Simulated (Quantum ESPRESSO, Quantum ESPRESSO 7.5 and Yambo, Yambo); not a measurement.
**LiTaO3 (R3c): G0W0 with Yambo, start to end**

Aim: the G0W0 gap of LiTaO3 (R3c) on LDA, step by step.

Calculated with Quantum ESPRESSO 7.5 and Yambo 5.3.0; LDA and many-body steps on it, plane waves.

Most raw output is cut from this account.

## (1) The starting structure

Symmetry: R3c, No. 161, trigonal system. Conventional cell: a = 5.154 Å, b = 5.154 Å, c = 13.783 Å, α = 90.00°, β = 90.00°, γ = 120.00°. Nearest to Li lie 6 O at 2.04 to 2.31 Å. Ta has 6 O at 1.91 to 2.07 Å nearest. O has 2 Ta at 1.91 to 2.07 Å and 2 Li at 2.04 to 2.31 Å nearest. Farther neighbours and most contacts between anions are not listed.

Structure file:

```cif
data_structure
_symmetry_space_group_name_H-M 'R3c:H'
_symmetry_Int_Tables_number 161
_cell_length_a 5.1540
_cell_length_b 5.1540
_cell_length_c 13.7830
_cell_angle_alpha 90.000
_cell_angle_beta 90.000
_cell_angle_gamma 120.000
_cell_volume 317.08
loop_
_atom_site_label
_atom_site_type_symbol
_atom_site_symmetry_multiplicity
_atom_site_Wyckoff_symbol
_atom_site_fract_x
_atom_site_fract_y
_atom_site_fract_z
_atom_site_occupancy
Li1 Li 6 a 0.66667 0.33333 0.05253 1
Ta1 Ta 6 a 0.66667 0.33333 0.33243 1
O1 O 18 b 0.01004 0.38280 0.26353 1
```

The cell and positions come from the Crystallography Open Database and are kept as given unless a step says otherwise. Spin-orbit coupling is left out unless a step names it.

## (2) Ground state

This step: Quantum ESPRESSO 7.5; DFT, LDA, plane waves, norm-conserving pseudopotentials.

The ground-state density comes first.

Input file pw.in:

```
&control
  calculation = 'scf'
  prefix = 'x'
  outdir = 'o'
  pseudo_dir = 'pseudo'
/
&system
  ibrav = 0
  nat = 10
  ntyp = 3
  ecutwfc = 72.0
  nbnd = 43
  force_symmorphic = .true.
/
&electrons
  conv_thr = 1e-10
  electron_maxstep = 80
  mixing_beta = 0.5
/
ATOMIC_SPECIES
  Li 6.94 Li.upf
  Ta 180.95 Ta.upf
  O 15.999 O.upf
CELL_PARAMETERS angstrom
  2.5770000000 1.4878316437 4.5943333333
  -2.5770000000 1.4878316437 4.5943333333
  -0.0000000000 -2.9756632874 4.5943333333
ATOMIC_POSITIONS crystal
  Li 0.2808000000 0.2808000000 0.2808000000
  Li 0.7808000000 0.7808000000 0.7808000000
  Ta 0.0009000000 0.0009000000 0.0009000000
  Ta 0.5009000000 0.5009000000 0.5009000000
  O 0.1192700000 0.3637000000 0.7264300000
  O 0.7264300000 0.1192700000 0.3637000000
  O 0.3637000000 0.7264300000 0.1192700000
  O 0.2264300000 0.8637000000 0.6192700000
  O 0.8637000000 0.6192700000 0.2264300000
  O 0.6192700000 0.2264300000 0.8637000000
K_POINTS automatic
  6 6 6 0 0 0
```

Launch:

```sh
$ OMP_NUM_THREADS=1 mpirun -n 4 pw.x -nk 4 -in pw.in > pw.out
```

Run time: 1.7 min. Hardware: 4 MPI ranks of Arm Neoverse V1, shared host; peak memory 0.64 GiB.

Numbers from this step:

```yaml
total_energy: -6644.0606 eV
gap: 3.796 eV
k_of_the_valence_top: 0.1667, 0.1667, 0.1667
k_of_the_conduction_bottom: 0, 0, 0
least_direct_gap: 3.817 eV
```

The gap is indirect, with the least direct gap 0.02 eV higher.

## (3) Bands along the symmetry lines

Levels along a band path, at the cheap level, show where the edges lie and whether the meshes to come will hold them.

Input file pw.in:

```
&control
  calculation = 'bands'
  prefix = 'x'
  outdir = 'o'
  pseudo_dir = 'pseudo'
/
&system
  ibrav = 0
  nat = 10
  ntyp = 3
  ecutwfc = 72.0
  nbnd = 40
  force_symmorphic = .true.
/
&electrons
  conv_thr = 1e-9
  electron_maxstep = 80
  diago_full_acc = .true.
  diago_thr_init = 5e-6
/
ATOMIC_SPECIES
  Li 6.94 Li.upf
  Ta 180.95 Ta.upf
  O 15.999 O.upf
CELL_PARAMETERS angstrom
  2.5770000000 1.4878316437 4.5943333333
  -2.5770000000 1.4878316437 4.5943333333
  -0.0000000000 -2.9756632874 4.5943333333
ATOMIC_POSITIONS crystal
  Li 0.2808000000 0.2808000000 0.2808000000
  Li 0.7808000000 0.7808000000 0.7808000000
  Ta 0.0009000000 0.0009000000 0.0009000000
  Ta 0.5009000000 0.5009000000 0.5009000000
  O 0.1192700000 0.3637000000 0.7264300000
  O 0.7264300000 0.1192700000 0.3637000000
  O 0.3637000000 0.7264300000 0.1192700000
  O 0.2264300000 0.8637000000 0.6192700000
  O 0.8637000000 0.6192700000 0.2264300000
  O 0.6192700000 0.2264300000 0.8637000000
K_POINTS crystal
  59
  0.00000000 0.00000000 0.00000000 1
  -0.06250000 -0.06250000 -0.06250000 1
  -0.12500000 -0.12500000 -0.12500000 1
  -0.18750000 -0.18750000 -0.18750000 1
  -0.25000000 -0.25000000 -0.25000000 1
  -0.31250000 -0.31250000 -0.31250000 1
  -0.37500000 -0.37500000 -0.37500000 1
  -0.43750000 -0.43750000 -0.43750000 1
  -0.50000000 -0.50000000 -0.50000000 1
  -0.50000000 -0.46707273 -0.53292727 1
  -0.50000000 -0.43414546 -0.56585454 1
  -0.50000000 -0.40121818 -0.59878182 1
  -0.50000000 -0.36829091 -0.63170909 1
  -0.50000000 -0.33536364 -0.66463636 1
  -0.50000000 -0.30243636 -0.69756363 1
  -0.50000000 -0.26950909 -0.73049091 1
  -0.50000000 -0.23658182 -0.76341818 1
  -0.23658182 0.23658182 -0.50000000 1
  -0.20700909 0.20700909 -0.50000000 1
  -0.17743636 0.17743636 -0.50000000 1
  -0.14786364 0.14786364 -0.50000000 1
  -0.11829091 0.11829091 -0.50000000 1
  -0.08871818 0.08871818 -0.50000000 1
  -0.05914546 0.05914546 -0.50000000 1
  -0.02957273 0.02957273 -0.50000000 1
  0.00000000 0.00000000 -0.50000000 1
  0.00000000 0.00000000 -0.43750000 1
  0.00000000 0.00000000 -0.37500000 1
  0.00000000 0.00000000 -0.31250000 1
  0.00000000 0.00000000 -0.25000000 1
  0.00000000 0.00000000 -0.18750000 1
  0.00000000 0.00000000 -0.12500000 1
  0.00000000 0.00000000 -0.06250000 1
  0.00000000 0.00000000 0.00000000 1
  0.00000000 0.04603636 -0.04603636 1
  0.00000000 0.09207273 -0.09207273 1
  0.00000000 0.13810909 -0.13810909 1
  0.00000000 0.18414546 -0.18414546 1
  0.00000000 0.23018182 -0.23018182 1
  0.00000000 0.27621818 -0.27621818 1
  0.00000000 0.32225455 -0.32225455 1
  -0.00000000 0.36829091 -0.36829091 1
  -0.36829091 0.00000000 -0.63170909 1
  -0.38475455 0.00000000 -0.61524545 1
  -0.40121818 0.00000000 -0.59878182 1
  -0.41768182 0.00000000 -0.58231818 1
  -0.43414546 0.00000000 -0.56585454 1
  -0.45060909 0.00000000 -0.54939091 1
  -0.46707273 0.00000000 -0.53292727 1
  -0.48353636 0.00000000 -0.51646364 1
  -0.50000000 0.00000000 -0.50000000 1
  -0.43750000 0.00000000 -0.43750000 1
  -0.37500000 0.00000000 -0.37500000 1
  -0.31250000 0.00000000 -0.31250000 1
  -0.25000000 0.00000000 -0.25000000 1
  -0.18750000 0.00000000 -0.18750000 1
  -0.12500000 0.00000000 -0.12500000 1
  -0.06250000 0.00000000 -0.06250000 1
  0.00000000 0.00000000 0.00000000 1
```

Wall time 28 s (4 MPI ranks); peak memory 0.41 GiB.

Numbers from this step:

```yaml
gap: 3.798 eV
k_of_the_valence_top: -0.125, -0.125, -0.125
k_of_the_conduction_bottom: 0, 0, 0
least_direct_gap: 3.817 eV
```

The gap is 3.798 eV, +0.002 eV from the run before at this level.

Electronic bands along the path, in eV, zero at the top of the highest filled band:

```csv
point,band 31,band 32,band 33,band 34,band 35,band 36,band 37,band 38
Γ,-0.49,-0.38,-0.02,-0.02,3.80,3.80,4.15,5.88
halfway,-0.53,-0.53,-0.02,-0.02,4.42,4.42,4.46,5.98
T,-0.30,-0.30,-0.30,-0.30,5.17,5.17,5.47,5.47
halfway,-0.58,-0.58,-0.29,-0.29,4.76,4.76,5.35,5.35
H2,-0.70,-0.70,-0.31,-0.31,4.36,4.36,5.22,5.22
jump to H0,-0.70,-0.70,-0.31,-0.31,4.36,4.36,5.22,5.22
halfway,-0.48,-0.48,-0.21,-0.21,4.36,4.36,5.28,5.28
L,-0.35,-0.35,-0.24,-0.24,4.60,4.60,5.27,5.27
halfway,-0.41,-0.36,-0.18,-0.07,4.08,4.11,4.53,5.78
Γ,-0.49,-0.38,-0.02,-0.02,3.80,3.80,4.15,5.88
halfway,-0.45,-0.35,-0.29,-0.03,4.13,4.40,4.55,5.47
S0,-0.84,-0.52,-0.44,-0.15,4.00,4.53,5.20,5.26
jump to S2,-0.84,-0.52,-0.44,-0.15,4.00,4.53,5.20,5.26
halfway,-0.85,-0.65,-0.42,-0.20,3.87,4.52,5.16,5.22
F,-0.89,-0.58,-0.45,-0.26,3.86,4.51,5.12,5.19
halfway,-0.58,-0.40,-0.21,-0.10,3.89,4.52,4.71,5.32
Γ,-0.49,-0.38,-0.02,-0.02,3.80,3.80,4.15,5.88
```

## (4) Empty states on the mesh, 4×4×4 mesh, 189 bands

The sums over transitions need many empty states on a uniform mesh; this step solves for them.

Input file pw.in:

```
&control
  calculation = 'nscf'
  prefix = 'x'
  outdir = 'o'
  pseudo_dir = 'pseudo'
/
&system
  ibrav = 0
  nat = 10
  ntyp = 3
  ecutwfc = 72.0
  nbnd = 189
  force_symmorphic = .true.
/
&electrons
  conv_thr = 1e-9
  electron_maxstep = 80
  diago_full_acc = .true.
  diago_thr_init = 5e-6
/
ATOMIC_SPECIES
  Li 6.94 Li.upf
  Ta 180.95 Ta.upf
  O 15.999 O.upf
CELL_PARAMETERS angstrom
  2.5770000000 1.4878316437 4.5943333333
  -2.5770000000 1.4878316437 4.5943333333
  -0.0000000000 -2.9756632874 4.5943333333
ATOMIC_POSITIONS crystal
  Li 0.2808000000 0.2808000000 0.2808000000
  Li 0.7808000000 0.7808000000 0.7808000000
  Ta 0.0009000000 0.0009000000 0.0009000000
  Ta 0.5009000000 0.5009000000 0.5009000000
  O 0.1192700000 0.3637000000 0.7264300000
  O 0.7264300000 0.1192700000 0.3637000000
  O 0.3637000000 0.7264300000 0.1192700000
  O 0.2264300000 0.8637000000 0.6192700000
  O 0.8637000000 0.6192700000 0.2264300000
  O 0.6192700000 0.2264300000 0.8637000000
K_POINTS automatic
  4 4 4 0 0 0
```

The job ended after 66 s (4 MPI ranks; peak memory 0.76 GiB).

This step gave:

```
gap                                                           : 3.817 eV
k of the valence top                                          : 0, 0, 0
k of the conduction bottom                                    : 0, 0, 0
least direct gap                                              : 3.817 eV
k points computed                                             : 14
lowest point of the top converged band, above the valence top : 67.3366 eV
```

On this mesh the gap is 3.817 eV.

## (5) Conversion and set-up

This step: Yambo 5.3.0; conversion and set-up on LDA, plane waves, norm-conserving pseudopotentials.

The states are converted to the many-body program's format and the q mesh is built.

Launch:

```sh
$ (cd o/x.save; p2y > p2y.log; mv SAVE ../..); yambo > setup.log
```

## (6) Screening and self-energy, 4×4×4 mesh, 189 bands, screening to 122.5 eV

G0W0 replaces the xc potential by the self-energy, built once from these orbitals. Only a window of levels is corrected, while the sums run over the empty bands that the input names.

This step: G0W0 on LDA, plane waves, norm-conserving pseudopotentials.

Input file gw1.in:

```
HF_and_locXC
gw0
dyson
ppa
em1d
rim_cut
RandQpts= 1000000
RandGvec= 1 RL
EXXRLvcs= 72 Ry
VXCRLvcs= 288 Ry
Chimod= "HARTREE"
% BndsRnXp
 1 | 189 |
%
NGsBlkXp= 9 Ry
% LongDrXp
 1 | 1 | 1 |
%
% GbndRnge
 1 | 189 |
%
DysSolver= "n"
ExtendOut
PPAPntXp= 27.21138 eV
% QPkrange
 1 | 1 | 33 | 36 |
%
```

Launch:

```sh
$ OMP_NUM_THREADS=2 mpirun -n 2 yambo -F gw1.in -J gw1 -C gw1 > gw1.log
```

This step gave:

```
G0W0 gap on the points computed              : 5.757 eV
starting gap on the mesh                     : 3.817 eV
k of the valence top                         : 0, 0, 0
k of the conduction bottom                   : 0, 0, 0
least direct G0W0 gap on the computed points : 5.757 eV
Z at the valence top                         : 0.7800
Z at the conduction bottom                   : 0.8259
```

The gap on the mesh goes from 3.82 eV to 5.76 eV, a correction of +1.94 eV. The start differs from the 3.80 eV found before because the two sample other k points.

Limits: finite bands, cutoff and mesh; no spin-orbit coupling. v1 is the top filled band, c1 the lowest empty one. The levels before and after the correction (eV, zero at the valence-band top of each column):

|  | conduction bottom | valence top |
| --- | --- | --- |
| Kohn-Sham | 3.82 | 0.00 |
| G0W0 | 5.76 | 0.00 |

```
             level  energy (eV)
Kohn-Sham  Γ v2-v1        0.000
Kohn-Sham  Γ c1-c2        3.817
     G0W0  Γ v2-v1        0.000
     G0W0  Γ c1-c2        5.757
```

## (7) Where the time went

Times are wall times on the hardware named with each run, good to a factor of about two.

| step | time | memory (GiB) |
| --- | --- | --- |
| ground state | 1.7 min | 0.64 |
| bands along the symmetry lines | 28 s | 0.41 |
| empty states on the mesh | 66 s | 0.76 |

## (8) What came out

| Property | Result |
| --- | --- |
| LDA gap | 3.80 eV, indirect (only 21 meV under the direct gap) |
| G0W0 gap on the mesh | 5.76 eV |
| G0W0 gap over the zone (rigid shift) | 5.74 eV |
| GW settings | 4×4×4 mesh, 189 bands, screening to 122.5 eV, Godby-Needs plasmon pole |
| known limits | not at the basis limit; no spin-orbit coupling |

**Reading.** G0W0 moves the gap on the mesh from 3.82 eV to 5.76 eV (+1.94 eV), with Z of 0.78 and 0.83 at the edges. The mesh misses the band edges by 0.02 eV in all; a rigid shift gives 5.74 eV for the zone. Only 1 of the mesh's irreducible points was corrected, so a valley elsewhere could overtake. The dearest step here is «screening and self-energy». Bands and cutoff are finite, so the gap is not at the basis limit. The miss can reach some tenths of an eV and take either sign; the mesh is an error of its own. In the G0W0 run levels were corrected at 1 k point alone, so a gap called «on the mesh» is the least over those, and an edge elsewhere would be missed. The many-body steps are scalar-relativistic: spin-orbit coupling is not in them.

[Paths, hosts, dates, memory and timing lines, banners, echoed tables and standing remarks are left out of the program output.]

[Logs are printed without paths, hosts, clocks, repeated set-up lines and the standing remarks that a program may print on its own settings, such as how far it seeks lower states.]

[Runs of the session that timed out or met a known fault of the program may be left out.]

[Hosts, paths, dates, database ids (printed as entryN), source tags and the programs' standing remarks are cut or masked in the printed files.]
